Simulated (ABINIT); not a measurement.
A series of runs on CdSe (F-43m).

The structure is cubic, space group F-43m (No. 216). Conventional cell: a = 6.141 Å, b = 6.141 Å, c = 6.141 Å, α = 90.00°, β = 90.00°, γ = 90.00°. Cd has 4 Se at 2.66 Å nearest. Nearest to Se lie 4 Cd at 2.66 Å. Farther neighbours and most contacts between anions are not listed.

```
Cd Se
1.0
     0.00000    3.07027    3.07027
     3.07027    0.00000    3.07027
     3.07027    3.07027    0.00000
Cd Se
1 1
Direct
  0.00000 0.00000 0.00000
  0.75000 0.75000 0.75000
```

The cell and positions are those that the Materials Project relaxed with its own functionals (PBE, PBE+U or r2SCAN), kept fixed.

G0W0 on LDA (4×4×4 mesh, Godby-Needs plasmon pole), bands and screening cutoff raised together. Program: ABINIT 10.8.3.

| run | 1000 / bands | G0W0 gap (eV) |
| --- | --- | --- |
| 450 bands, screening to 274.8 eV | 2.222 | 1.088 |
| 317 bands, screening to 214.4 eV | 3.155 | 1.064 |
| 221 bands, screening to 164.9 eV | 4.525 | 1.040 |
| 107 bands, screening to 93.3 eV | 9.346 | 0.952 |
| 75 bands, screening to 68.6 eV | 13.33 | 0.904 |

Question: Fit the values against 1000 / bands by a straight line and predict the withheld run, 151 bands, screening to 123.5 eV (1000 / bands = 6.623). How good is the prediction?

Least squares: the means are x = 6.516 and y = 1.010 eV; Σ(x − x̄)(y − ȳ) = -1.463 and Σ(x − x̄)² = 88.18, so the slope is -0.01659.

G0W0: 1.118 −0.01659 x eV, with an r.m.s. residual of 0.007 eV. It predicts 1.008 eV; the run gave 1.003 eV, a miss of −0.005 eV, 3 % of the range of the series. The prediction is good.

With all rows in place the slope between neighbours lies between -0.02574 and -0.01204, so the series is no line and its intercept is not to be trusted; the two rows nearest to it give 1.145 eV.

Limits: not at the basis limit; screening runs away on this mesh; no spin-orbit coupling; coarse k mesh.

Measured cost of this study's runs, whether or not they are used above (ABINIT, LDA, CdSe, 2 atoms, cutoff 48 Ha), all on 4 MPI ranks of Arm Neoverse V1, shared host:

| run | k-mesh | bands | screening cutoff | frequencies | wall time |
| --- | --- | --- | --- | --- | --- |
| SCF | 6×6×6 | – | – | – | 46 s |
| states at fixed density | 4×4×4 | 494 | – | – | 12 min |
| screening | 4×4×4 | 75 | 2.5 Ha | plasmon pole | 28 s |
| G0W0 self-energy | 4×4×4 | 75 | 2.5 Ha | plasmon pole | 7.2 s |
| screening | 4×4×4 | 107 | 3.4 Ha | plasmon pole | 46 s |
| G0W0 self-energy | 4×4×4 | 107 | 3.4 Ha | plasmon pole | 9.7 s |
| screening | 4×4×4 | 151 | 4.5 Ha | plasmon pole | 1.9 min |
| G0W0 self-energy | 4×4×4 | 151 | 4.5 Ha | plasmon pole | 19 s |
| screening | 4×4×4 | 221 | 6.1 Ha | plasmon pole | 3.7 min |
| G0W0 self-energy | 4×4×4 | 221 | 6.1 Ha | plasmon pole | 47 s |
| screening | 4×4×4 | 317 | 7.9 Ha | plasmon pole | 6.8 min |
| G0W0 self-energy | 4×4×4 | 317 | 7.9 Ha | plasmon pole | 2 min |
| screening | 4×4×4 | 450 | 10.1 Ha | plasmon pole | 16 min |
| G0W0 self-energy | 4×4×4 | 450 | 10.1 Ha | plasmon pole | 5.8 min |

Each time is that of one step. Some steps read the files of earlier runs, which need not all be listed here.

[Paths, hosts, dates, memory and timing lines, banners, echoed tables and standing remarks are left out of the program output.]

[Logs are printed without paths, hosts, clocks, repeated set-up lines and the standing remarks that a program may print on its own settings, such as how far it seeks lower states.]

[Runs of the session that timed out or met a known fault of the program may be left out.]

[Hosts, paths, dates, database ids (printed as entryN), source tags and the programs' standing remarks are cut or masked in the printed files.]

[G0W0 gaps are taken among the corrected bands and points alone; a level outside them can change the order at an edge.]

[Where the unnamed code stands beside ABINIT at settings called matched, ABINIT's density can come from a denser mesh and the files from another edition; pairs whose starting gaps differed by over 0.03 eV were left out, so agreement reads better than it is.]
